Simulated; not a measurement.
## CoSi2 (Fm-3m): stress along the axis against strain, fitted and tested on a withheld row

The database entry behind the starting cell differs from later determinations by our own check (0.1 to 0.3 % short, probably kX units), so it need not match the best structure at ambient conditions.

System: CoSi2 (Fm-3m), 2 Si and 1 Co in the cell. From the study “CoSi2 (Fm-3m): modes against uniaxial strain along [001]”.

Method: DFT PBEsol, scalar-relativistic, plane waves, PAW; PAW set soft_1. Settings shared by all rows: cutoff 420 eV. The runs are without spin polarisation, although the cell has an odd electron count. The PAW files were made for PBE; the program adapts parts of them to the functional of the run, but their partial waves stay those of PBE, an approximation that was not tested in this session. Only the zone centre was solved, so an instability at another wavevector cannot show here.

Stress is positive in compression; energies are extrapolated to zero smearing, and E0 is that at rest; the edges not held and the atoms are relaxed in each cell; all runs use 16×16×16 k points and Methfessel-Paxton smearing of 0.2 eV.

The table, with one value held back:

```csv
strain (%),stress along the axis (GPa)
-4,6.85
-3,4.86
-2,3.08
-1,1.47
0,0.00
1,-1.35
2,?
3,-3.76
4,-4.87
```

**Question.** Choose a law, fit it, and give the withheld stress along the axis (strain = 2 %).

**Law.** Hooke's law makes the stress proportional to the strain at first, and higher-order elasticity bends the line, so a cubic is fitted; stress is positive in compression. In symbols, σ = c0 + c1 x + c2 x² + c3 x³, x in %, with stress along the axis in GPa.

**Fit.** Least squares on 8 rows gives c0 = -0.0027227, c1 = -1.4023, c2 = 0.061892 and c3 = -0.0039032.

```csv
strain (%),computed,fit,computed − fit
-4,6.85,6.847,0.003
-3,4.86,4.867,-0.007
-2,3.08,3.081,-0.001
-1,1.47,1.465,0.005
0,0.00,-0.003,0.003
1,-1.35,-1.347,-0.003
3,-3.76,-3.758,-0.002
4,-4.87,-4.871,0.001
```

The slope at zero strain gives a Young’s modulus of −100 c1 = 140 GPa along [001].

**Prediction.** At strain = 2 % the law predicts -2.591 GPa. The computed value is -2.60 GPa, 0.009 below the prediction (0.3 % of it). The row lies between fitted rows, so this is an interpolation. The miss is 2.6 times the rms residual of the fit, 0.004.

Measured cost of this study's runs, whether or not they are used above (PBEsol, CoSi2, 3 atoms, cutoff 420 eV), all on 4 threads of Intel Xeon at 2.50GHz (Skylake/Cascade Lake), shared host:

| run | k-mesh | runs | wall time |
| --- | --- | --- | --- |
| cell relaxation | 14×14×14 | 1 | 13 s |
| cell relaxation | 16×16×16 | 9 | 13 to 47 s each |
| DFPT phonons | 16×16×16 | 9 | 40 s to 1.9 min each |

[Logs are printed without paths, hosts, clocks, repeated set-up lines and the standing remarks that a program may print on its own settings, such as how far it seeks lower states.]

[Hosts, paths, dates, database ids (printed as entryN), source tags and the programs' standing remarks are cut or masked in the printed files.]
